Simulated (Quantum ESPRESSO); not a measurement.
# Monolayer Al2ZnS4: surface electronic structure, part 8 of 9

Wanted: the bands by layer, the work function or ionisation potential, and valence spectra of monolayer Al2ZnS4.

Quantum ESPRESSO 7.5; DFT, PBEsol, plane waves, ultrasoft GBRV pseudopotentials, scalar-relativistic (the session's first sound run).

So far, work function, upper face (eV): step 5 (planar potential and vacuum level) 6.73; step 9 (LDA ultrasoft GBRV, potentials gbrv-LDA-1.5) 6.93.

### Step 11. Other settings: self-consistent run

Against step 4, at the same geometry, the mixing and the k-mesh change.

This step: DFT, PBEsol, plane waves, ultrasoft GBRV pseudopotentials, scalar-relativistic; changed: K_POINTS = [8, 8, 1], mixing_beta = 0.1, mixing_mode = "plain" (Quantum ESPRESSO 7.5).

Other settings are tried.

File scf.in:

```
&control
  calculation = 'scf'
  prefix = 'pes'
  outdir = './tmp'
  pseudo_dir = './pp'
  tprnfor = .true.
  tefield = .true.
  dipfield = .true.
/
&system
  ibrav = 0
  nat = 7
  ntyp = 3
  ecutwfc = 40.0
  ecutrho = 200.0
  occupations = 'smearing'
  nbnd = 34
  smearing = 'fd'
  degauss = 0.00367
  edir = 3
  emaxpos = 0.98
  eopreg = 0.04
  eamp = 0.0
/
&electrons
  conv_thr = 7e-09
  mixing_beta = 0.1
  electron_maxstep = 120
  mixing_mode = 'plain'
  mixing_ndim = 8
/
ATOMIC_SPECIES
S 32.0600 s_pbesol_v1.4.uspp.F.UPF
Zn 65.3800 zn_pbesol_v1.uspp.F.UPF
Al 26.9815 al_pbesol_v1.uspp.F.UPF
CELL_PARAMETERS angstrom
 3.688018000 0.000000000 0.000000000
 -1.844009000 3.193915790 0.000000000
 0.000000000 0.000000000 24.011671010
ATOMIC_POSITIONS crystal
S 0.666667140 0.333333750 0.681649660
Zn 0.333333880 0.666667160 0.656093360
S 0.333333180 0.666666530 0.548519470
Al 0.666666490 0.333333170 0.503625050
S -0.000000220 -0.000000190 0.445159240
Al -0.000000230 -0.000000210 0.353839360
S 0.666666430 0.333333120 0.315453810
K_POINTS automatic
8 8 1 0 0 0
```

Started as:

```
$ OMP_NUM_THREADS=1 mpirun -n 8 pw.x -nk 8 -in scf.in > scf.out
```

Log:

```text
[banner, memory and clock lines left out]
Program PWSCF v.7.5 starts

          URL

     Presently no symmetry can be used with electric field

     G-vector sticks info

     bravais-lattice index     =            0
     lattice parameter (alat)  =       6.9693  a.u.
     unit-cell volume          =    1908.6904 (a.u.)^3
     number of atoms/cell      =            7
     number of atomic types    =            3
     number of electrons       =        50.00
     number of Kohn-Sham states=           34
     kinetic-energy cutoff     =      40.0000  Ry
     charge density cutoff     =     200.0000  Ry
     scf convergence threshold =      7.0E-09
     mixing beta               =       0.1000
     number of iterations used =            8  plain     mixing
     Exchange-correlation= SLA  PW   PSX  PSC
                           (   1   4  10   8   0   0   0)

     celldm(1)=   6.969344  celldm(2)=   0.000000  celldm(3)=   0.000000
     celldm(4)=   0.000000  celldm(5)=   0.000000  celldm(6)=   0.000000

     crystal axes: (cart. coord. in units of alat)
               a(1) = (   1.000000   0.000000   0.000000 )
               a(2) = (  -0.500000   0.866025   0.000000 )
               a(3) = (   0.000000   0.000000   6.510725 )

     reciprocal axes: (cart. coord. in units 2 pi/alat)
               b(1) = (  1.000000  0.577351 -0.000000 )
               b(2) = (  0.000000  1.154701  0.000000 )
               b(3) = (  0.000000 -0.000000  0.153593 )

     PseudoPot. # 1 for S  read from file:
     ./pp/s_pbesol_v1.4.uspp.F.UPF
     Pseudo is Ultrasoft + core correction, Zval =  6.0
     Generated by new atomic code, or converted to UPF format
     Using radial grid of  907 points,  6 beta functions with:
                l(1) =   0
                l(2) =   0
                l(3) =   1
                l(4) =   1
                l(5) =   2
                l(6) =   2
     Q(r) pseudized with  8 coefficients,  rinner =    1.300   1.300   1.300
                                                       1.300   1.300

     PseudoPot. # 2 for Zn read from file:
     ./pp/zn_pbesol_v1.uspp.F.UPF
     Pseudo is Ultrasoft, Zval = 20.0
     Generated by new atomic code, or converted to UPF format
     Using radial grid of  943 points,  6 beta functions with:
                l(1) =   0
                l(2) =   0
                l(3) =   1
                l(4) =   1
                l(5) =   2
                l(6) =   2
     Q(r) pseudized with  8 coefficients,  rinner =    1.100   1.100   1.100
                                                       1.100   1.100

     PseudoPot. # 3 for Al read from file:
     ./pp/al_pbesol_v1.uspp.F.UPF
     Pseudo is Ultrasoft + core correction, Zval =  3.0
     Generated by new atomic code, or converted to UPF format
     Using radial grid of  893 points,  3 beta functions with:
                l(1) =   0
                l(2) =   1
                l(3) =   2
     Q(r) pseudized with  8 coefficients,  rinner =    0.900   0.900   0.900
                                                       0.900   0.900

     atomic species   valence    mass     pseudopotential
     S                 6.00    32.06000     S ( 1.00)
     Zn               20.00    65.38000     Zn( 1.00)
     Al                3.00    26.98150     Al( 1.00)

     No symmetry found

   Cartesian axes

     site n.     atom                  positions (alat units)
         1        S      tau(   1) = (   0.5000003   0.2886754   4.4380335  )
         2        Zn     tau(   2) = (   0.0000003   0.5773504   4.2716434  )
         3        S      tau(   3) = (  -0.0000001   0.5773499   3.5712594  )
         4        Al     tau(   4) = (   0.4999999   0.2886749   3.2789642  )
         5        S      tau(   5) = (  -0.0000001  -0.0000002   2.8983094  )
         6        Al     tau(   6) = (  -0.0000001  -0.0000002   2.3037508  )
         7        S      tau(   7) = (   0.4999999   0.2886748   2.0538330  )

     number of k points=    34  Fermi-Dirac smearing, width (Ry)=  0.0037
                       cart. coord. in units 2pi/alat
        k(    1) = (   0.0000000   0.0000000   0.0000000), wk =   0.0312500
        k(    2) = (   0.0000000   0.1443376   0.0000000), wk =   0.0625000
        k(    3) = (   0.0000000   0.2886753   0.0000000), wk =   0.0625000
        k(    4) = (   0.0000000   0.4330129   0.0000000), wk =   0.0625000
        k(    5) = (   0.0000000  -0.5773505   0.0000000), wk =   0.0312500
        k(    6) = (   0.1250000   0.0721688   0.0000000), wk =   0.0625000
        k(    7) = (   0.1250000   0.2165065   0.0000000), wk =   0.0625000
        k(    8) = (   0.1250000   0.3608441   0.0000000), wk =   0.0625000
        k(    9) = (   0.1250000   0.5051817   0.0000000), wk =   0.0625000
        k(   10) = (   0.1250000  -0.5051817   0.0000000), wk =   0.0625000
        k(   11) = (   0.1250000  -0.3608441   0.0000000), wk =   0.0625000
        k(   12) = (   0.1250000  -0.2165065   0.0000000), wk =   0.0625000
        k(   13) = (   0.1250000  -0.0721688   0.0000000), wk =   0.0625000
        k(   14) = (   0.2500000   0.1443376   0.0000000), wk =   0.0625000
        k(   15) = (   0.2500000   0.2886753   0.0000000), wk =   0.0625000
        k(   16) = (   0.2500000   0.4330129   0.0000000), wk =   0.0625000
[...]
k(   27) = (   0.3750000  -0.2165065   0.0000000), wk =   0.0625000
        k(   28) = (   0.3750000  -0.0721688   0.0000000), wk =   0.0625000
        k(   29) = (   0.3750000   0.0721688   0.0000000), wk =   0.0625000
        k(   30) = (  -0.5000000  -0.2886753   0.0000000), wk =   0.0312500
        k(   31) = (  -0.5000000  -0.1443376   0.0000000), wk =   0.0625000
        k(   32) = (  -0.5000000   0.0000000   0.0000000), wk =   0.0625000
        k(   33) = (  -0.5000000   0.1443376   0.0000000), wk =   0.0625000
        k(   34) = (  -0.5000000  -0.8660258   0.0000000), wk =   0.0312500

     Dense  grid:    91297 G-vectors     FFT dimensions: (  32,  32, 216)

     Smooth grid:    65061 G-vectors     FFT dimensions: (  30,  30, 192)

     Initial potential from superposition of free atoms

     starting charge      49.9950, renormalised to      50.0000

     negative rho (up, down):  4.208E-04 0.000E+00

     Adding external electric field

     Computed dipole along edir(3) :
        Dipole               -0.0262 Ry au,         -0.0667 Debye
        Dipole field         -0.0002 Ry au,

        Potential amp.        0.0151 Ry
        Total length         43.5605 bohr

     Starting wfcs are   37 randomized atomic wfcs

[...]
Potential amp.        0.2268 Ry
        Total length         43.5605 bohr

     total energy              =    -571.06423645 Ry
     estimated scf accuracy    <       0.00000093 Ry

     iteration # 21     ecut=    40.00 Ry     beta= 0.10
     Davidson diagonalization with overlap
     ethr =  1.87E-09,  avg # of iterations =  1.0

     negative rho (up, down):  4.187E-04 0.000E+00

     Adding external electric field

     Computed dipole along edir(3) :
        Dipole               -0.3955 Ry au,         -1.0052 Debye
        Dipole field         -0.0026 Ry au,

        Potential amp.        0.2268 Ry
        Total length         43.5605 bohr

     total energy              =    -571.06423652 Ry
     estimated scf accuracy    <       0.00000004 Ry

     iteration # 22     ecut=    40.00 Ry     beta= 0.10
     Davidson diagonalization with overlap
     ethr =  7.69E-11,  avg # of iterations =  4.6

     negative rho (up, down):  4.161E-04 0.000E+00

     Adding external electric field

     Computed dipole along edir(3) :
        Dipole               -0.3955 Ry au,         -1.0054 Debye
        Dipole field         -0.0026 Ry au,

        Potential amp.        0.2269 Ry
        Total length         43.5605 bohr

     End of self-consistent calculation

          k = 0.0000 0.0000 0.0000 (  8017 PWs)   bands (ev):

  -123.8636 -78.2074 -78.1795 -78.1795 -15.1382 -14.4749 -12.9135 -11.7513
    -6.7943  -5.7539  -5.7539  -5.2774  -5.1394  -5.1394  -4.3661  -3.5311
    -3.5311  -2.7858  -2.2174  -2.2174  -1.7538  -1.7538  -0.4001   0.9932
     0.9932   1.0934   2.4346   2.8157   3.4981   3.4981   3.8125   4.4441
     4.8116   4.8116

          k = 0.0000 0.1443 0.0000 (  8072 PWs)   bands (ev):

  -123.8636 -78.2074 -78.1795 -78.1795 -15.0086 -14.3448 -12.8427 -11.6430
    -6.7292  -5.7552  -5.7136  -5.2768  -5.1655  -5.1405  -4.3982  -4.2929
    -3.7104  -3.2038  -2.6317  -2.5726  -2.2137  -1.6506  -0.2833   0.0719
     0.7245   1.7416   2.7682   3.1836   3.5312   3.9087   4.0701   4.4678
     5.1030   5.2131

          k = 0.0000 0.2887 0.0000 (  8126 PWs)   bands (ev):

  -123.8636 -78.2074 -78.1795 -78.1795 -14.6569 -13.9912 -12.6781 -11.3618
    -6.7667  -5.7259  -5.6144  -5.5944  -5.2847  -5.2045  -5.1382  -4.8810
    -4.0842  -4.0535  -3.0974  -2.9755  -2.6806  -1.7011  -1.4109  -0.1509
     0.1560   1.4892   2.5492   3.2717   4.0896   4.6550   4.6952   5.1705
     5.3151   5.7194

          k = 0.0000 0.4330 0.0000 (  8170 PWs)   bands (ev):

  -123.8636 -78.2074 -78.1796 -78.1795 -14.2232 -13.5486 -12.5529 -11.0460
    -7.4372  -6.3563  -5.7419  -5.6128  -5.5161  -5.2367  -5.1226  -5.0386
    -4.3996  -4.2034  -3.5750  -3.4797  -3.1702  -2.0671  -1.8466  -0.3417
    -0.0168   0.8317   1.9876   2.6372   4.1344   4.8520   4.8751   5.2469
     5.6711   6.0895

          k = 0.0000-0.5774 0.0000 (  8180 PWs)   bands (ev):

[...]
5.6122   6.4260

          k = 0.1250 0.0722 0.0000 (  8072 PWs)   bands (ev):

[...]
5.1030   5.2131

          k = 0.1250 0.2165 0.0000 (  8133 PWs)   bands (ev):

[...]
5.3010   5.7080

          k = 0.1250 0.3608 0.0000 (  8171 PWs)   bands (ev):

[...]
5.5715   5.9445

          k = 0.1250 0.5052 0.0000 (  8185 PWs)   bands (ev):

[...]
6.0001   6.4801

          k = 0.1250-0.5052 0.0000 (  8185 PWs)   bands (ev):

[...]
6.0001   6.4801

          k = 0.1250-0.3608 0.0000 (  8171 PWs)   bands (ev):

[...]
5.5715   5.9445

          k = 0.1250-0.2165 0.0000 (  8133 PWs)   bands (ev):

[...]
5.3010   5.7080

          k = 0.1250-0.0722 0.0000 (  8072 PWs)   bands (ev):

[...]
5.1030   5.2131

          k = 0.2500 0.1443 0.0000 (  8126 PWs)   bands (ev):

[...]
k = 0.2500 0.2887 0.0000 (  8171 PWs)   bands (ev):

[...]
k = 0.2500 0.4330 0.0000 (  8207 PWs)   bands (ev):

[...]
k = 0.2500 0.5774 0.0000 (  8179 PWs)   bands (ev):

[...]
k = 0.2500-0.4330 0.0000 (  8207 PWs)   bands (ev):

[...]
k = 0.2500-0.2887 0.0000 (  8171 PWs)   bands (ev):

[...]
k = 0.2500-0.1443 0.0000 (  8126 PWs)   bands (ev):

[...]
k = 0.2500 0.0000 0.0000 (  8133 PWs)   bands (ev):

[...]
k = 0.3750 0.2165 0.0000 (  8170 PWs)   bands (ev):

[...]
k = 0.3750 0.3608 0.0000 (  8185 PWs)   bands (ev):

[...]
k = 0.3750 0.5052 0.0000 (  8179 PWs)   bands (ev):

[...]
k = 0.3750 0.6495 0.0000 (  8179 PWs)   bands (ev):

[...]
k = 0.3750-0.3608 0.0000 (  8185 PWs)   bands (ev):

[...]
k = 0.3750-0.2165 0.0000 (  8170 PWs)   bands (ev):

[...]
5.6711   6.0895

          k = 0.3750-0.0722 0.0000 (  8171 PWs)   bands (ev):

[...]
5.5715   5.9445

          k = 0.3750 0.0722 0.0000 (  8171 PWs)   bands (ev):

[...]
5.5715   5.9445

          k =-0.5000-0.2887 0.0000 (  8180 PWs)   bands (ev):

[...]
5.6122   6.4259

          k =-0.5000-0.1443 0.0000 (  8185 PWs)   bands (ev):

[...]
6.0001   6.4801

          k =-0.5000 0.0000 0.0000 (  8207 PWs)   bands (ev):

[...]
5.8442   6.0405

          k =-0.5000 0.1443 0.0000 (  8185 PWs)   bands (ev):

  -123.8636 -78.2074 -78.1796 -78.1795 -14.0150 -13.3327 -12.5161 -10.9074
    -7.6388  -6.6086  -5.7968  -5.5184  -5.4817  -5.2338  -5.1411  -4.9790
    -4.9335  -4.3484  -4.0391  -3.7216  -3.3006  -2.3579  -1.9266  -1.0288
     0.0920   1.3318   2.3983   2.7675   4.1307   4.4115   5.2521   5.5217
     6.0001   6.4802

          k =-0.5000-0.8660 0.0000 (  8180 PWs)   bands (ev):

  -123.8636 -78.2074 -78.1796 -78.1795 -14.0042 -13.3138 -12.5407 -10.9026
    -7.8342  -6.7612  -5.8630  -5.5460  -5.4781  -5.1775  -5.1090  -4.9021
    -4.5178  -4.2735  -3.9120  -3.6165  -3.5546  -2.0697  -1.9159  -0.5346
     0.0455   0.5840   1.7586   2.3223   4.0859   4.7180   4.8209   5.1634
     5.6122   6.4260

     the Fermi energy is     0.7576 ev

!    total energy              =    -571.06423669 Ry
     estimated scf accuracy    <          5.4E-09 Ry
     smearing contrib. (-TS)   =      -0.00082992 Ry
     internal energy E=F+TS    =    -571.06340677 Ry

     The total energy is F=E-TS. E is the sum of the following terms:
     one-electron contribution =   -2329.32200074 Ry
     hartree contribution      =    1171.22577598 Ry
     xc contribution           =     -83.76365638 Ry
     ewald contribution        =     670.79544428 Ry
     electric field correction =       0.00103009 Ry

     convergence has been achieved in  22 iterations

     negative rho (up, down):  4.161E-04 0.000E+00

     Forces acting on atoms (cartesian axes, Ry/au):

     atom    1 type  1   force =     0.00000044    0.00000111    0.00302875
     atom    2 type  2   force =    -0.00000258   -0.00000347    0.00096407
     atom    3 type  1   force =     0.00000027    0.00000015    0.00160070
     atom    4 type  3   force =     0.00000052    0.00000060   -0.00117427
     atom    5 type  1   force =     0.00000060    0.00000037    0.00024443
     atom    6 type  3   force =     0.00000047    0.00000059   -0.00257575
     atom    7 type  1   force =     0.00000028    0.00000067   -0.00208793

     Total force =     0.005010     Total SCF correction =     0.000508
     SCF correction compared to forces is large: reduce conv_thr to get better values

     XML data file, charge density, pseudopotentials, collected wavefunctions

                                        0.00s GPU  (     432 calls)
```

Elapsed: 1.7 min, on 8 MPI ranks of Arm Neoverse N1, shared host; 14 min of CPU time.

Residual by cycle:

cycle, log10 residual and a bar from the least value:
```
        1        0.9 ##############################
        3        0.5 #############################
        5        0.5 ############################
        7        0.2 ############################
        9       -0.9 #######################
       11       -1.8 ####################
       12       -1.9 ####################
       14       -1.7 ####################
       16       -3.1 ###############
       18       -4.5 ##########
       20       -4.9 ########
       22       -7.1
```

The run finished with changed settings (K_POINTS = [8, 8, 1], mixing_beta = 0.1 and mixing_mode = "plain"); it serves as a test.

### Step 12. Other settings: planar potential

pp.x writes the bare plus Hartree potential and average.x takes its planar mean, whose flat part in the vacuum is the vacuum level.

File pp.in:

```
&inputpp
  prefix = 'pes'
  outdir = './tmp'
  filplot = 'v.dat'
  plot_num = 11
/
```

File average.in:

```
1
v.dat
1.0
400
3
3.779
```

Started as:

```
$ OMP_NUM_THREADS=1 pp.x -in pp.in > pp.out
$ OMP_NUM_THREADS=1 average.x < average.in > average.out
```

Log:

```text
[banner, memory and clock lines left out]
Program POST-PROC v.7.5 starts

          URL

     ./tmp/pes.save/

     IMPORTANT: XC functional enforced from input :
     Exchange-correlation= PBESOL
                           (   1   4  10   8   0   0   0)
     Any further DFT definition will be discarded
     Please, verify this is what you really want

     G-vector sticks info

     negative rho (up, down):  4.161E-04 0.000E+00

     Adding external electric field

     Computed dipole along edir(3) :
        Dipole               -0.3955 Ry au,         -1.0054 Debye
        Dipole field         -0.0026 Ry au,

        Potential amp.        0.2269 Ry
        Total length         43.5605 bohr

     Calling punch_plot, plot_num =  11

     Adding external electric field

     Computed dipole along edir(3) :
        Dipole               -0.3955 Ry au,         -1.0054 Debye
        Dipole field         -0.0026 Ry au,

        Potential amp.        0.2269 Ry
        Total length         43.5605 bohr

     Writing data to file  v.dat
     Message from routine chdens:
     namelist plot not found or invalid, exiting
```

Elapsed: 3.4 s, on 1 MPI rank.

The run finished with changed settings (K_POINTS = [8, 8, 1], mixing_beta = 0.1 and mixing_mode = "plain"); it serves as a test.

[end of part 8 of 9]

[Logs are printed without paths, hosts, clocks, repeated set-up lines and the standing remarks that a program may print on its own settings, such as how far it seeks lower states.]

[Hosts, paths, dates, database ids (printed as entryN), source tags and the programs' standing remarks are cut or masked in the printed files.]

[Maps of the electrostatic potential energy from the unnamed code leave out the sawtooth potential of an applied field or a dipole correction, so their vacuum need not be flat; work functions include it.]
